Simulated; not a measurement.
# The substitutional impurity Ni_Al in Al2O3 (R-3c) at charge +1, part 2 of 2

Aim: the structure, spin and electronic states of Ni_Al in Al2O3 (R-3c) with charge +1. The model is a cell of 80 host atoms with 1 Al taken out and 1 Ni put in.

Plane-wave PAW DFT, PBEsol; relaxation and single points of a defect supercell at fixed charge in a uniform background.

So far: Starting point; Relaxation, PBEsol.

### 3. Single point on the relaxed structure

Level of this step: plane-wave PAW DFT, PBEsol; single point of a charged defect supercell on the structure relaxed with PBEsol; PAW set soft_1.

The relaxed structure is kept and the sampling changed to a 2×2×2 shifted mesh. This run also reports how far each state near the gap is spread, and the spin density at the nuclei.

The sampling is now a 2×2×2 shifted mesh.

qp1_M4.point/input.yaml reads:

```yaml
crystal:
  checkpoint: "../qp1_M4.relax.run"
  host: checkpoint
total_charge: 1
basis:
  ecutwfc: 420
  xc_grid: 2
hamiltonian:
  xc: pbesol
  pseudopotentials: { kind: paw, paw: { folder: soft_1 }, xc_functional: pbe }
kpoints:
  mp_grid: { grid: [2, 2, 2], shift: [0.5, 0.5, 0.5] }
magnetization:
  spin_polarized: true
  initial_magnetization: 4
  spin_locking: { lock_magnetization: hard }
scf:
  occupations: { method: fermi_dirac, width: 0.01 }
  max_iter: 80
output:
  forces: true
  eigenvalues: true
  charged_corrections:
    epsilon: [3.29, 3.29, 3.26]
    static_epsilon: [9.66, 9.66, 11.75]
    defect_position: [0.426023, 0.426023, 0.426023]
  eigenstates: { localisation: true }
  populations: true
  efg: {}
  band_densities: [{ bands: [v1, v1] }, { bands: [c1, c1] }]
  write_density: true
  write_potential: true
  volumetric_format: npy
  elf: true
checkpoint:
  read: "../qp1_M4.relax.run"
  write: "../qp1_M4.point.run"
  compress: false
  write_wavefunctions: false
  write_every: 100000
```

Run with:

```sh
> dft run input.yaml --threads 4 --pin off --max-ram 15073MiB --backend cpu --events-out ev --progress --plain --runs-dir out
```

Numbers of over 12 decimals in the logs are rounded to 6 here.

The program printed:

```text
[...]
crystal.checkpoint: the structure is that of <dir>, a `relax` run, at its step 11: its result, under pbesol at a charge of 1 e; 80 atoms read, 1 with a starting moment; crystal.structure_sha256 for this input is
[...]
Crystal: 80 atoms, lattice volume = 684.717 Å³
Basis set: ecut = 420 eV, 13355 PW (Γ), exchange–correlation on 144×144×144 points (8 copies of the dense FFT grid, shifted against one another)
Bands: 281, of which v1, the nominal top of the filled ones, is band 199 counted from 1 (198 counted from 0)
Symmetry: 1 space group operations
[...]
k-points: 4 of 8 (time reversal used)
[...]
Stability of the state it starts from, as read at its close in the collinear treatment: not read negative (Ritz values of 1 − χ₀K, real part plus size of imaginary part, from 0.68 to 1.1, by its mixing steps under no symmetry); [...]
Starting moments: Σ|m| = 4 μB on 1 of 80 sites; this step starts from the density that it was given
[...]
iter 1 solved again at ethr=7.63e-6 eV; its pass at ethr=3.10e-3 eV (dr2=3.04e-2 eV) is discarded
SCF iter   1: F=—  HF=-49112.401660 eV  |F-HF|=—  |Δ(HF+E_count)|=         —  Δρ=3.09e-3 (↑2.40e-4 ↓3.09e-3)  dr2=2.91e-2  dr2_m=1.49e-2  M=4.000 μB ∫|m|=4.122 μB  β_m=0.30  ethr=7.63e-6  ⟨swp⟩=10.1  Hψ=16981  notcnv=0  defer=7
[...]
spin=Collinear: Kerker preconditioning applied to the charge; magnetization (m = ρ↑ − ρ↓) channel mixes plain (no charge-response kernel on spin).
SCF iter   2: F=—  HF=-49112.400175 eV  |F-HF|=—  |Δ(HF+E_count)|=   1.48e-3  Δρ=1.71e-3 (↑2.43e-4 ↓1.71e-3)  dr2=1.44e-2  dr2_m=4.33e-3  M=4.000 μB ∫|m|=4.124 μB  β_m=0.35  ethr=7.31e-6  ⟨swp⟩=2.0  Hψ=3635  notcnv=0  defer=58
[...]
SCF iter  18: F=-49112.399553 eV  HF=-49112.399553 eV  |F-HF|=1.12e-8  |Δ(HF+E_count)|=   6.37e-9  Δρ=1.21e-6 (↑2.10e-7 ↓1.21e-6)  dr2=1.24e-8  dr2_m=1.89e-9  M=4.000 μB ∫|m|=4.122 μB  ethr=2.51e-11  ⟨swp⟩=5.2  Hψ=10387  notcnv=0
SCF 1 converged in 18 iterations: F = -49112.399553 eV  dr2 = 1.24e-8
[...]
SCF converged after 18 iterations
[...]
Magnetization: 4.0000 μB (201.0000 up, 197.0000 down)
Absolute magnetization: 4.1241 μB (∫|ρ↑−ρ↓|, with the PAW one-centre terms)
[...]
Per-site moments (μB) at R_I (Å): [(-0.000726158, 0.769673), (1.939260, 0.762631), (2.2753506735940467e-7, 0.766542), [... 77 left out ...]
Free energy (F): -49112.399553 eV
[...]
Internal energy: -49112.392978 eV  (E = F + TS)
E sigma→0 (E₀):  -49112.396266 eV
Entropy (-TS):   -0.006575 eV (-0.082 meV/atom)
Fermi energy:    8.002101 (↑ 11.113769, ↓ 7.740946) eV
[...]
--- Forces (eV/Å), atoms counted from 1 ---
  atom   1  Al    -0.00342037    -0.00205000     0.02024349
  atom   2  Ni     0.09465439     0.00906267    -0.14942848
  [... 15 atoms left out ...]
  atom  18  O      0.01000817    -0.00775820     0.03615396
  [... 1 atom left out ...]
  atom  20  O     -0.01606518    -0.07020719     0.10616166
  [... 4 atoms left out ...]
  atom  25  O     -0.02810275    -0.01524798     0.01914711
  atom  26  O     -0.01841812     0.03139903    -0.01025645
  [... 20 atoms left out ...]
  atom  47  O     -0.01988744     0.02350729     0.03750908
  [... 1 atom left out ...]
  atom  49  O     -0.04844748    -0.06005013     0.03582395
  [... 3 atoms left out ...]
  atom  53  Al    -0.01576046     0.00134687     0.01832976
  [... 9 atoms left out ...]
  atom  63  Al     0.02640574    -0.02256282     0.06794764
  [... 17 atoms left out ...]
  max |Σ_I F_I| component: 4.02e-6 eV/Å
--- PAW observables at the nuclei: V_zz in 10²¹ V/m², potentials from the cell's mean, atoms counted from 1 ---
  atom   1  Al V_zz =    +0.604142   η = 0.0395   by run symmetry: allowed
            electrostatic potential = -1231.607165 V   contact ρ = 10081.606303 e/Å³   contact ρ_s (e/Å³): all electrons -0.049148, valence -0.049569
  atom   2  Ni V_zz =    +8.924689   η = 0.0535   by run symmetry: allowed
[...]
atom  18  O  V_zz =    -4.420989   η = 0.7519   by run symmetry: allowed
[...]
atom  20  O  V_zz =    +3.532109   η = 0.5887   by run symmetry: allowed
[...]
atom  25  O  V_zz =    -4.501114   η = 0.6952   by run symmetry: allowed
[...]
atom  26  O  V_zz =    +3.783303   η = 0.6562   by run symmetry: allowed
[...]
atom  47  O  V_zz =    -4.479274   η = 0.7275   by run symmetry: allowed
[...]
atom  49  O  V_zz =    +4.415672   η = 0.2057   by run symmetry: allowed
[...]
atom  53  Al V_zz =    +0.650501   η = 0.3177   by run symmetry: allowed
[...]
atom  63  Al V_zz =    +0.753803   η = 0.3185   by run symmetry: allowed
[...]
F Makov-Payne    = n/a  (the rows are of the electrons' constant alone; dft place-levels tells what screens the charge)
[...]
--- Band table (eV; the first three rows and the last of 8) ---
[...]
[... further k-points left out ...]
--- Löwdin populations: 80 sites ---
  site symbol       q [e]    m [muB]
     0     Al      1.7694    -0.0044
     1     Ni     16.5295     1.8366
  [... 15 atoms left out ...]
    17      O      6.7510     0.1910
  [... 1 atom left out ...]
    19      O      6.6705     0.3954
  [... 4 atoms left out ...]
    24      O      6.7484     0.1972
    25      O      6.6899     0.3559
  [... 20 atoms left out ...]
    46      O      6.7517     0.1886
  [... 1 atom left out ...]
    48      O      6.6939     0.3438
  [... 3 atoms left out ...]
    52     Al      1.7587    -0.0042
  [... 9 atoms left out ...]
    62     Al      1.7581    -0.0044
  [... 17 atoms left out ...]
  spilling = 0.007607 (of n_electrons = 398.000000)
--- Band densities, each state counted as filled ---
  window                                       electrons  max residual (eV)  cut levels
  bands: [v1, v1]                    1.000000 + 1.000000             1.1e-5           0
  bands: [c1, c1]                    1.000000 + 1.000000             6.6e-6           0
```

It took 4.1 min on 4 threads of Arm Neoverse V1, shared host; peak memory 4.1 GiB.

Under PBEsol at a 2×2×2 shifted mesh the largest force component on this structure is 0.15 eV/Å, so it isn't at rest in these settings.

From eigenstates.tsv, first k-point; energies on the run's zero. The participation number counts the atoms that a state is spread over, of 80; bands count from 0.

```tsv
spin	band	energy (eV)	occupation	participation	largest share on	share
down	191	7.368	1.00	38.5	O36	0.05
down	192	7.374	1.00	42.2	O56	0.06
down	193	7.404	1.00	44.8	O18	0.05
down	194	7.548	1.00	44.3	Ni2	0.05
down	195	7.570	1.00	48.5	O27	0.03
down	196	7.737	0.60	5.4	Ni2	0.40
down	197	7.775	0.03	5.3	Ni2	0.40
down	198	7.894	0.00	3.9	Ni2	0.47
down	199	9.721	0.00	3.1	Ni2	0.54
down	200	9.805	0.00	3.0	Ni2	0.55
down	201	14.006	0.00	79.6	O29	0.01
up	195	7.348	1.00	41.5	O69	0.04
up	196	7.355	1.00	42.2	O45	0.04
up	197	7.521	1.00	44.8	O9	0.04
up	198	7.535	1.00	47.8	O55	0.03
up	199	8.199	1.00	6.5	Ni2	0.32
up	200	8.251	1.00	6.7	Ni2	0.31
up	201	13.972	0.00	79.6	O29	0.01
up	202	15.454	0.00	79.0	O38	0.01
up	203	16.533	0.00	76.8	O57	0.02
up	204	16.638	0.00	76.3	Al62	0.02
up	205	16.755	0.00	74.6	O69	0.02
```

Valence electrons by atom (Löwdin), nearest atoms first, with the excess over far atoms of the same element, which can also hold differences between inequivalent host sites (the log counts sites from 0):

```tsv
atom	distance from the centre (Å)	electrons	excess
Ni2	0.06	16.530	-
O20	1.88	6.670	-0.096
O49	1.89	6.694	-0.073
O26	1.89	6.690	-0.077
O47	2.02	6.752	-0.015
O18	2.03	6.751	-0.016
O25	2.03	6.748	-0.018
Al1	2.65	1.769	0.032
```

The largest moments in the atoms' spheres: Ni2 1.94, O20 0.30, O26 0.27, O49 0.26, O25 0.15, O18 0.15 μB.

Isotropic hyperfine couplings from the contact spin densities (Fermi contact term with core polarisation, no dipolar part), the largest:

```tsv
atom	isotope	distance from the centre (Å)	contact spin density (e/Å³)	A (MHz)
Ni2	61Ni	0.06	-3.23	47.9
O20	17O	1.88	0.660	-14.8
O26	17O	1.89	0.642	-14.4
O49	17O	1.89	0.638	-14.3
O25	17O	2.03	0.476	-10.7
O47	17O	2.02	0.455	-10.2
O18	17O	2.03	0.454	-10.2
Al1	27Al	2.65	-0.0491	-2.1
Al21	27Al	3.27	-0.0491	-2.1
Al41	27Al	3.25	-0.0489	-2.1
```

Spin density in the ac plane at fractional y = 0.426, through the centre, with atoms of Ni and O and Al within 0.45 Å of it.

Ten even steps from '_' (0.0 e/Å³) to '@' (6.2 e/Å³), each cell a mean:
```
__________________________________________________________
__________________________________________________________
__________________________________________________________
__________________________________________________________
__________________________________________________________
__________________________________________________________
__________________________________________________________
__________________________________________________________
__________________________________________________________
__________________________________________________________
__________________________________________________________
__________________________________________________________
______________________--==..______________________________
______________________--@@**______________________________
________________________::--______________________________
__________________________________________________________
__________________________________________________________
__________________________________________________________
__________________________________________________________
__________________________________________________________
__________________________________________________________
__________________________________________________________
__________________________________________________________
__________________________________________________________
```
Columns run along a (10.3 Å), rows up along c (10.3 Å). Atoms in or near the plane, at fractional coordinates: Ni at (0.43, 0.43), O at (0.03, 0.22), O at (0.28, 0.13), Al at (0.43, 0.93), O at (0.03, 0.72), O at (0.28, 0.63), Al at (0.93, 0.43), O at (0.53, 0.22), O at (0.78, 0.13), Al at (0.93, 0.93), O at (0.53, 0.72), O at (0.78, 0.63).

Electrostatic potential energy in the ac plane at fractional y = 0.426, through the centre, with atoms of Ni and O and Al within 0.45 Å of it. With pseudopotentials it is smooth inside the atoms' cores, unlike the true potential.

Ten even steps from '_' (-24 eV) to '@' (14 eV), each cell a mean:
```
%%@@@@@@@@@@@@@@%%**++%%%%++**@@@@@@@@@@@@@@%%##==**%%**++
++%%@@@@@@@@%%%%%%##++##@@@@++##@@@@@@@@@@%%%%%%****@@@@**
==##@@@@@@%%%%##%%%%##++##%%++++%%@@@@@@%%%%##%%##++**%%##
==##%%@@@@%%##****##%%##++++==++%%@@@@@@##****##%%%%**++++
##%%%%@@@@%%##++++**##%%%%######%%@@@@@@%%**++++**%%%%####
++%%@@@@@@@@%%##++++##%%%%++==##@@@@@@@@@@##++++++##%%##--
__--%%@@@@@@%%++**####%%%%==__..**@@@@@@@@##******##%%##..
..__++%%@@@@**..__--%%@@@@%%::__::##%%@@@@==__..**%%@@@@**
##++**%%%%@@%%--____++@@@@@@@@****##%%%%@@##..__..%%@@@@@@
@@@@@@%%%%%%@@%%==..==%%@@@@@@@@@@%%%%%%@@@@**::::##@@@@@@
@@@@@@@@@@@@@@@@%%##**##%%@@@@@@@@@@@@@@@@@@%%##**##%%@@@@
@@@@@@@@@@@@@@@@%%**::::--**@@@@@@@@@@@@@@@@%%##++==++**%%
%%@@@@@@@@@@@@@@%%**::++**--++@@@@@@@@@@@@@@@@##==**%%**++
++%%@@@@@@@@%%%%%%%%--++@@%%::**@@@@@@@@@@%%%%%%****@@@@##
==##@@@@@@%%%%##%%%%##--==++::==%%@@@@@@%%%%##%%%%++**%%##
==##%%@@@@%%##****##%%##++--::++%%@@@@@@%%****##%%%%**++==
##%%@@@@@@%%##++==++##%%%%####%%%%@@@@@@%%**++++**%%%%####
++%%@@@@@@@@%%**++++**%%%%++++##@@@@@@@@@@##++==++##%%##--
__--%%@@@@@@%%******##%%%%--__..**@@@@@@@@##******##%%##..
..__++%%@@@@##..__==%%@@@@##..__::##%%@@@@==__..**%%@@@@++
##++##%%%%@@%%==____++@@@@@@%%++++##%%%%@@**..__::%%@@@@@@
@@@@@@%%%%%%@@%%==..==%%@@@@@@@@@@%%%%%%%%@@**--::##@@@@@@
@@@@@@@@@@@@@@@@%%##**##%%@@@@@@@@@@@@%%@@@@%%%%**##%%@@@@
@@@@@@@@@@@@@@@@%%**==++++##@@@@@@@@@@@@@@@@%%##++==++**%%
```
Columns run along a (10.3 Å; values clipped at the 3rd and 97th percentile), rows up along c (10.3 Å). Atoms in or near the plane, at fractional coordinates: Ni at (0.43, 0.43), O at (0.03, 0.22), O at (0.28, 0.13), Al at (0.43, 0.93), O at (0.03, 0.72), O at (0.28, 0.63), Al at (0.93, 0.43), O at (0.53, 0.22), O at (0.78, 0.13), Al at (0.93, 0.93), O at (0.53, 0.72), O at (0.78, 0.63).

ELF in the ac plane at fractional y = 0.426, through the centre, with atoms of Ni and O and Al within 0.45 Å of it. It is the smooth field of the valence electrons, not physical close to the nuclei.

Ten even steps from '0' (0.01) to '9' (0.94), each cell a mean:
```
22101454210000122002553200001
23210367641000033101576520000
01210158753000012211378641000
10000025752122100100146631122
52000011221146631000112321367
86200244311368874101354201478
78620478861268887402688731478
88851488885137888721688873158
78862168788412688741478786214
24541025788620145531147888510
00110001344310000100012688610
00001211011211000001211134310
22101454113773111002553200000
23210477512698311102576420000
01210268741257411111378641000
10000026741112110000146631122
52000011221133210000112221367
86200244311367763001354201578
78620478851268887302688731488
88851488885137888721688873158
78862268788413788841478786214
24541026888720145531147888410
00110001478730001110012688510
00001211124421000001211134310
```
Columns run along a (10.3 Å), rows up along c (10.3 Å). Atoms in or near the plane, at fractional coordinates: Ni at (0.43, 0.43), O at (0.03, 0.22), O at (0.28, 0.13), Al at (0.43, 0.93), O at (0.03, 0.72), O at (0.28, 0.63), Al at (0.93, 0.43), O at (0.53, 0.22), O at (0.78, 0.13), Al at (0.93, 0.93), O at (0.53, 0.72), O at (0.78, 0.63).

From the caveats of place-levels on the PBEsol run of this state at a 2×2×2 shifted mesh, each cut to its opening words:

- charge +1 (4 μB): it parts from the run at its places by a charge that spreads by about 1.5 Å along one vector (1.4 Å or more is wide), by its potential at epsilon [3.29, 3.29, [...]
- charge +1 (4 μB): its moments are held at its close (magnetization.spin_locking), by a field of 0.255 eV a Bohr magneton, and its energy and levels are of the state that this [...]

### 4. What came out

```yaml
charge: +1
total_moment: 4.00 μB, locked in the input
energy_over_the_lowest_state_of_this_charge_uncorrected: 2.05 eV
energy_gained_in_the_first_finished_relaxation_of_this_state_as_set_up: 1.93 eV, from the randomly displaced start
largest_displacement_from_the_ideal_sites: 0.06 Å
neighbours_of_ni2: O 1.85, O 1.86, O 1.88, O 2.06, O 2.07, O 2.07 Å
correction_by_place_levels_image_charge_and_alignment_pbesol: 0.30 eV
move_of_ni2_off_its_site: 0.06 Å
states_at_the_filling_edge: filled in part
largest_moment_in_an_atom_s_sphere: 1.94 μB on Ni2
```

What this shows: At charge +1 the cell relaxes by 1.93 eV from its start (a figure that depends in part on that start) in its first finished relaxation; after the last one (PBEsol) atoms stand up to 0.06 Å from the ideal sites. place-levels (PBEsol) holds charge +1 at 0 μB (lowest), 2 μB (1.22 eV over the lowest) and 4 μB (2.03 eV over the lowest), and puts (+1/0) at 1.36 eV above the valence top, with a gap of 6.04 eV. Another run of this charge, with another spin or start, lies 2.05 eV lower under PBEsol at a 2×2×2 shifted mesh, so this is not the ground state. The energy fell by 1.933 eV from the randomly displaced start; against the sites as typed, O18 ends farthest off, by 0.06 Å, once the mean shift is taken out. Under PBEsol at a 2×2×2 shifted mesh, some levels at the filling edge are filled in part, under a smearing of 0.01 eV. What this leaves open: PBEsol makes the gap too small and tends to spread out bound carriers; force components of up to 0.15 eV/Å remain in a run at the final settings.

[Logs are printed without paths, hosts, clocks, repeated set-up lines and the standing remarks that a program may print on its own settings, such as how far it seeks lower states.]

[Hosts, paths, dates, database ids (printed as entryN), source tags and the programs' standing remarks are cut or masked in the printed files.]

[A defect's name tells the site on which it was built; relaxed atoms can leave that site.]

[For some hosts the program warned that the k-mesh of the response run may be too coarse for force constants and the static dielectric constant; such warnings are not shown here.]
